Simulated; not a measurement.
# H3CNO2: valence-band photoemission, part 3 of 3

Wanted: projected DOS of H3CNO2, weighted into photoemission and X-ray emission spectra, at several levels of theory.

DFT, LDA, plane-wave PAW, default files, scalar-relativistic (the session's first sound run).

So far. Step 2 (The base run): At this level the gap is 2.83 eV on the path. Step 3 (With r²SCAN): At this level the gap is 3.42 eV on the path.

### Step 4. Other settings: magnetization = {"spin_polarized": true}

This step: DFT, LDA, plane-wave PAW, default files, scalar-relativistic; changed: magnetization = {"spin_polarized": true}.

Some settings are changed to see whether the read-outs move.

input.yaml

```yaml
crystal:
  lattice:
    - [3.6891492601, 0.0, 0.0]
    - [0.0, 13.616737, 0.0]
    - [-1.7900024107, 0.0, 5.2417892609]
  atoms:
    - { symbol: O, position: [0.561864, 0.612677, 0.653841], spin: 0.2 }
    - { symbol: O, position: [0.438136, 0.112677, 0.346159], spin: 0.2 }
    - { symbol: O, position: [0.41655, 0.384942, 0.327431], spin: 0.2 }
    - { symbol: O, position: [0.58345, 0.884942, 0.672569], spin: 0.2 }
    - { symbol: O, position: [0.837415, 0.464755, 0.780119], spin: 0.2 }
    - { symbol: O, position: [0.162585, 0.964755, 0.219881], spin: 0.2 }
    - { symbol: O, position: [0.16062, 0.53512, 0.19811], spin: 0.2 }
    - { symbol: O, position: [0.83938, 0.03512, 0.80189], spin: 0.2 }
    - { symbol: "N", position: [0.858647, 0.250722, 0.698182], spin: 0.2 }
    - { symbol: "N", position: [0.141353, 0.750722, 0.301818], spin: 0.2 }
    - { symbol: "N", position: [0.689153, 0.250537, 0.90002], spin: 0.2 }
    - { symbol: "N", position: [0.310847, 0.750537, 0.09998], spin: 0.2 }
    - { symbol: C, position: [0.607772, 0.523935, 0.618088], spin: 0.2 }
    - { symbol: C, position: [0.392228, 0.023935, 0.381912], spin: 0.2 }
    - { symbol: C, position: [0.379437, 0.474838, 0.360052], spin: 0.2 }
    - { symbol: C, position: [0.620563, 0.974838, 0.639948], spin: 0.2 }
    - { symbol: H, position: [0.993498, 0.499712, 0.982545], spin: 0.2 }
    - { symbol: H, position: [0.006502, 0.999712, 0.017455], spin: 0.2 }
    - { symbol: H, position: [0.241306, 0.687396, 0.411773], spin: 0.2 }
    - { symbol: H, position: [0.758694, 0.187396, 0.588227], spin: 0.2 }
    - { symbol: H, position: [0.747541, 0.311724, 0.58215], spin: 0.2 }
    - { symbol: H, position: [0.252459, 0.811724, 0.41785], spin: 0.2 }
    - { symbol: H, position: [0.217926, 0.688036, 0.99475], spin: 0.2 }
    - { symbol: H, position: [0.782074, 0.188036, 0.00525], spin: 0.2 }
    - { symbol: H, position: [0.796152, 0.310148, 0.014035], spin: 0.2 }
    - { symbol: H, position: [0.203848, 0.810148, 0.985965], spin: 0.2 }
    - { symbol: H, position: [0.162987, 0.252458, 0.765953], spin: 0.2 }
    - { symbol: H, position: [0.837013, 0.752458, 0.234047], spin: 0.2 }
kpoints:
  mp_grid: { grid: [6, 2, 4] }
scf:
  occupations: { method: fermi_dirac, width: 0.02 }
  n_extra_bands: 40
hamiltonian:
  xc: lda
  pseudopotentials: { kind: paw }
output:
  forces: true
  stress: true
  dos:
    projected:
      site_lists:
        O: [0, 1, 2, 3, 4, 5, 6, 7]
        "N": [8, 9, 10, 11]
        C: [12, 13, 14, 15]
        H: [16, 17, 18, 19, 20, 21, 22, 23, 24, 25, 26, 27]
    de: 0.05
    e_range: [-30, 12]
    nscf_kmesh: { grid: [10, 4, 8] }
magnetization:
  spin_polarized: true
```

Run with:

```bash
> dft run input.yaml --threads 4 --pin off --max-ram 8192MiB --backend cpu --events-out ev --progress --plain --runs-dir out
```

Numbers of over 12 decimals in the logs are rounded to 6 here.

The program printed:

```text
[...]
Crystal: 28 atoms, lattice volume = 263.317 Å³
Basis set: ecut = 420 eV, 5149 PW (Γ)
Bands: 88, of which v1, the nominal top of the filled ones, is band 48 counted from 1 (47 counted from 0)
Symmetry: 2 space group operations
[...]
k-points: 28 of 48
[...]
Starting moments: Σ|m| = 5.6 μB on 28 of 28 sites
[...]
SCF iter   1: F=—  HF=-7106.918638 eV  |F-HF|=—  |Δ(HF+E_count)|=         —  Δρ=7.10e-2 (↑5.22e-2 ↓7.10e-2)  dr2=3.13e1  dr2_m=8.88e-1  M=0.000 μB ∫|m|=0.246 μB  β_m=0.30  ethr=3.10e-3  ⟨swp⟩=6.2  Hψ=22407  notcnv=0  defer=319
[...]
spin=Collinear: Resta preconditioning applied to the charge; magnetization (m = ρ↑ − ρ↓) channel mixes plain (no charge-response kernel on spin).
SCF iter   2: F=—  HF=-7099.469280 eV  |F-HF|=—  |Δ(HF+E_count)|=    7.45e0  Δρ=4.12e-2 (↑3.00e-2 ↓4.12e-2)  dr2=9.16e0  dr2_m=4.37e-1  M=0.000 μB ∫|m|=0.195 μB  β_m=0.30  ethr=3.10e-3  ⟨swp⟩=2.5  Hψ=8672  notcnv=0  defer=1983
[...]
SCF iter   7: F=—  HF=-7096.426481 eV  |F-HF|=—  |Δ(HF+E_count)|=   1.02e-2  Δρ=2.36e-3 (↑2.36e-3 ↓2.36e-3)  dr2=7.02e-4  dr2_m=1.32e-2  M=0.000 μB ∫|m|=0.047 μB  β_m=0.30  ethr=5.97e-6  ⟨swp⟩=2.4  Hψ=5425  notcnv=0  defer=1946
[...]
spin-set hold released at iteration 7 (site moments contracting): the magnetisation degrees of freedom join the quasi-Newton model from the next iteration; the mixer history was flushed
SCF iter   8: F=—  HF=-7096.431236 eV  |F-HF|=—  |Δ(HF+E_count)|=   4.76e-3  Δρ=1.67e-3 (↑1.67e-3 ↓1.67e-3)  dr2=3.01e-4  dr2_m=6.64e-3  M=0.000 μB ∫|m|=0.036 μB  β_m=0.65  ethr=7.31e-7  ⟨swp⟩=2.2  Hψ=5296  notcnv=0  defer=1945
[...]
SCF iter  15: F=-7096.436439 eV  HF=-7096.436439 eV  |F-HF|=1.62e-9  |Δ(HF+E_count)|=   2.79e-9  Δρ=5.70e-7 (↑4.90e-7 ↓5.70e-7)  dr2=2.49e-9  dr2_m=9.26e-11  M=0.000 μB ∫|m|=0.000 μB  ethr=4.01e-12  ⟨swp⟩=3.0  Hψ=8499  notcnv=0
SCF 1 converged in 15 iterations: F = -7096.436439 eV  dr2 = 2.49e-9
[...]
WARN: the starting moments were not kept: the SCF closed with an absolute magnetisation of 1.1e-5 μB, where they sum to 5.6 μB in size (28 sites). That is at most 0.1 of that sum. Measured as dr2_m measures the in/out step, that magnetisation stands 8.3e-12 eV from none, at or under the dr2_threshold of 1.0e-7 eV: it is no larger than a step whose dr2_m would equal this threshold. The system may hold no moment; this  [...]
[...]
SCF converged after 15 iterations
Magnetization: 0.0000 μB (48.0000 up, 48.0000 down)
Absolute magnetization: 0.0000 μB (∫|ρ↑−ρ↓|, with the PAW one-centre terms)
[...]
Per-site moments (μB) at R_I (Å): [(3.778634966881477e-7, 0.513517), (3.7786349668753797e-7, 0.513517), (3.254219023076402e-7, 0.516166), (3.2542190231513297e-7, 0.516166), (-3.1848988761856026e-7, 0.487732), (-3.184898876215142e-7, 0.487732), (-3.1047215710605344e-7, 0.515617), (-3.104721570960571e-7, 0.515617), (2.0086093868271728e-8, 0.432788), (2.008609386094927e-8, 0.432788), (-2.0167855246865995e-8, 0.423168),  [...]
Free energy (F): -7096.436439 eV
[...]
Internal energy: -7096.436439 eV  (E = F + TS)
E sigma→0 (E₀):  -7096.436439 eV
Fermi energy:    1.876570 eV
[...]
--- Forces (eV/Å), atoms counted from 1 ---
  atom   1  O      0.15892595    -1.02509742    -0.19886051
  atom   2  O     -0.15892595    -1.02509742     0.19886051
  atom   3  O     -0.14288256     1.19485450     0.25958764
  atom   4  O      0.14288256     1.19485450    -0.25958764
  atom   5  O     -0.42450627     0.56091819    -0.61720450
  atom   6  O      0.42450627     0.56091819     0.61720450
  atom   7  O      0.37665166    -0.60266292     0.51739101
  atom   8  O     -0.37665166    -0.60266292    -0.51739101
  atom   9  N     -0.59611054    -0.00807598     0.58039096
  atom  10  N      0.59611054    -0.00807598    -0.58039096
  atom  11  N      0.30512996     0.00756912    -0.75944500
  atom  12  N     -0.30512996     0.00756912     0.75944500
  atom  13  C      0.10174380     0.32610829     0.48599982
  atom  14  C     -0.10174380     0.32610829    -0.48599982
  atom  15  C     -0.08297381    -0.44118509    -0.44404616
  atom  16  C      0.08297381    -0.44118509     0.44404616
  atom  17  H     -0.00047101    -0.02076061     0.02383743
  atom  18  H      0.00047101    -0.02076061    -0.02383743
  atom  19  H      0.14086339    -0.25327918     0.23408005
  atom  20  H     -0.14086339    -0.25327918    -0.23408005
  atom  21  H     -0.12876643     0.27211475    -0.24569184
  atom  22  H      0.12876643     0.27211475     0.24569184
  atom  23  H     -0.06371881    -0.20528683    -0.10219105
  atom  24  H      0.06371881    -0.20528683     0.10219105
  atom  25  H      0.08218588     0.20741941     0.12891047
  atom  26  H     -0.08218588     0.20741941    -0.12891047
  atom  27  H      0.26095488    -0.01265164     0.23470710
  atom  28  H     -0.26095488    -0.01265164    -0.23470710
  max |Σ_I F_I| component: 3.08e-5 eV/Å
--- Stress (GPa, compression-positive) ---
       -3.501059       0.000000      -0.563343
        0.000000      -6.672672       0.000000
       -0.563343       0.000000      -4.930667
  P = ⅓ Tr σ = -5.0348 GPa (-50.348 kbar)
--- Band table (eV; the first three rows and the last of 56) ---
  k-point 0 ↑: bands = [... 44 lower, -1.1686, -0.9959, -0.1019, 0.0146, 3.5460, 3.5893, 5.5448, 6.3164, ... 36 higher]
  k-point 1 ↑: bands = [... 44 lower, -0.8881, -0.7925, 0.0238, 0.0887, 3.6405, 3.6842, 5.6515, 6.2023, ... 36 higher]
  k-point 2 ↑: bands = [... 44 lower, -0.2627, -0.2300, 0.1524, 0.1991, 3.7361, 3.7841, 5.7564, 5.9635, ... 36 higher]
  k-point 27 ↓: bands = [... 44 lower, -0.0915, -0.0915, 0.0089, 0.0089, 3.3773, 3.3773, 6.5698, 6.5698, ... 36 higher]
```

It took 3.6 min on 4 threads of Arm Neoverse V2, shared host; peak memory 2.7 GiB; 14 min of CPU time.

This step gave:

* free energy: -7096.4364 eV
* Fermi energy: 1.877 eV
* pressure: -5.035 GPa
* gap on the k-mesh: 2.829 eV
* share of occupied states in no projected shell: 0.0092 of the occupied states in the window

Maxima picked by a test of local sharpness, so broad peaks and shoulders can be missing; peaks within 0.45 eV of a curve's cut are left out. Valence peaks, by row:

```
photon energy (eV)  binding energy (eV)  height (% of the maximum within 13 eV)  main shell  its share (%)
              21.2                10.69                                   12.83        C 2p          44.47
              21.2                8.336                                   54.11        N 2p          58.61
              21.2                7.036                                   52.11        N 2p          46.55
              21.2                5.886                                   68.39        O 2p          47.51
              21.2                1.786                                     100        O 2p          82.43
              21.2               0.5361                                   52.37        O 2p          70.07
              40.8                20.79                                   11.13        O 2s          39.36
              40.8                19.19                                   16.38        O 2s          32.72
              40.8                14.04                                   8.729        N 2s          44.52
              40.8                10.84                                   10.85        O 2p          43.37
              40.8                8.336                                   35.91        N 2p          62.27
              40.8                5.886                                   56.72        O 2p          61.31
              40.8                1.736                                     100        O 2p          88.33
              40.8               0.4861                                   50.23        O 2p          79.34
              1487                20.84                                   170.1        O 2s          83.34
              1487                19.09                                   235.4        O 2s          76.13
              1487                14.04                                   66.78        N 2s          89.84
              1487                10.79                                   35.78        O 2s          61.33
              1487                5.936                                     100        O 2s          80.36
              1487                3.486                                   38.77        O 2s          70.82
              1487                1.786                                   47.65        O 2p          66.46
              1487               0.5361                                   28.19        O 2p          50.02
              2150                20.84                                   178.4        O 2s          84.08
              2150                19.09                                   247.1        O 2s          76.73
              2150                14.04                                   68.77        N 2s          90.03
              2150                10.79                                   36.44        O 2s          63.72
              2150                5.936                                     100        O 2s          85.03
              2150                3.486                                   37.47        O 2s          77.54
              2150                1.786                                   37.74        O 2p           57.9
              2150               0.5361                                    23.6        O 2p          41.23
              9252                20.84                                   191.4        O 2s          86.07
              9252                19.09                                   265.3        O 2s           78.5
              9252                14.04                                   69.25        N 2s          89.92
              9252                10.79                                   36.81        O 2s          69.29
              9252                5.936                                     100        O 2s          93.39
              9252                3.486                                    35.1        O 2s          90.92
              9252                1.936                                   20.07        N 2s          44.45
              9252               0.6361                                   15.07        N 2s          47.31
```

Spectra as before, but with a recipe of its own (widths, and in some runs the light), which changes peak heights and what is resolved: Gaussian 0.45 eV, Lorentzian 0.2 eV plus 0.05 times the binding energy, linear light, analyser at 10°, Fermi edge at 300 K; some photon energies differ too.

Side by side:

```
              quantity  this run  base run  difference
gap on the k-mesh (eV)    2.8289    2.8289      9.3e-6
```

The gap on the k-mesh moves by 0.00 eV at most against the base run, and the converged energy is the same to the last digits.

### Step 5. What came out

```
least gap on the mesh and the path                           : 2.83 eV
strongest listed peak within 13 eV of the zero, at 1486.7 eV : 5.9 eV binding, mostly O 2s
strongest listed peak within 13 eV of the zero, at 21.2 eV   : 1.7 eV binding, mostly O 2p
LDA (2.4 min on 4 threads)                                   : gap 2.83 eV, highest Al Kα peak within 13 eV at 5.9 eV (O 2s)
r²SCAN (3.9 min on 4 threads)                                : gap 3.42 eV, highest Al Kα peak within 13 eV at 6.2 eV (O 2s)
other settings (3.6 min on 4 threads)                        : gap 2.83 eV, highest Al Kα peak within 13 eV at 5.9 eV (O 2s)
```

**Reading.** H3CNO2 is an insulator or semiconductor at the base level (gap 2.83 eV), and its valence spectrum changes with photon energy as the shells' cross sections do. At 21.2 eV the valence spectrum has its highest listed peaks within 10.8 eV at 0.4 eV (O 2p), 1.7 eV (O 2p), 5.9 eV (O 2p), 7.0 eV (mixed, N 2p leading) and 8.3 eV (N 2p). At 1486.7 eV the valence spectrum has its highest listed peaks within 13 eV at 0.4 eV (O 2p), 1.7 eV (O 2p), 3.5 eV (O 2s), 5.9 eV (O 2s) and 10.8 eV (O 2s), and the deeper O 2s line at 19.1 eV is higher still. The shell named is the one with most of the intensity, cross sections included, not always the one with most states there. In the main run, from 1486.7 eV towards hard X-rays the O 2s share grows by 11 points, as its cross section falls more slowly with photon energy than those of the shells it gains on. With r²SCAN, the gap on the path moves from 2.83 to 3.42 eV. At 21.2 eV the area is led by O 2p (58 %), at 5414.7 eV by O 2s (72 %), a shell that the model's window at 21.2 eV leaves out. These are Kohn–Sham levels; self-energy shifts and satellites are missing. Each run has its own recipe for the spectra (widths, photon energies, in some runs the light), so peak heights and places can differ between runs for that reason too. The structure comes from a computed Materials Project entry, not from a measurement. Semilocal Kohn–Sham gaps are too small as a rule. Runs of this task that aren't shown: a run on the same cell and settings as one shown.

[Logs are printed without paths, hosts, clocks, repeated set-up lines and the standing remarks that a program may print on its own settings, such as how far it seeks lower states.]

[Hosts, paths, dates, database ids (printed as entryN), source tags and the programs' standing remarks are cut or masked in the printed files.]

[Maps of the electrostatic potential energy from the program leave out the sawtooth potential of an applied field or a dipole correction, so their vacuum need not be flat; work functions include it.]

[Peak lists hold at most the 14 tallest peaks of each spectrum; further lines can be left out.]
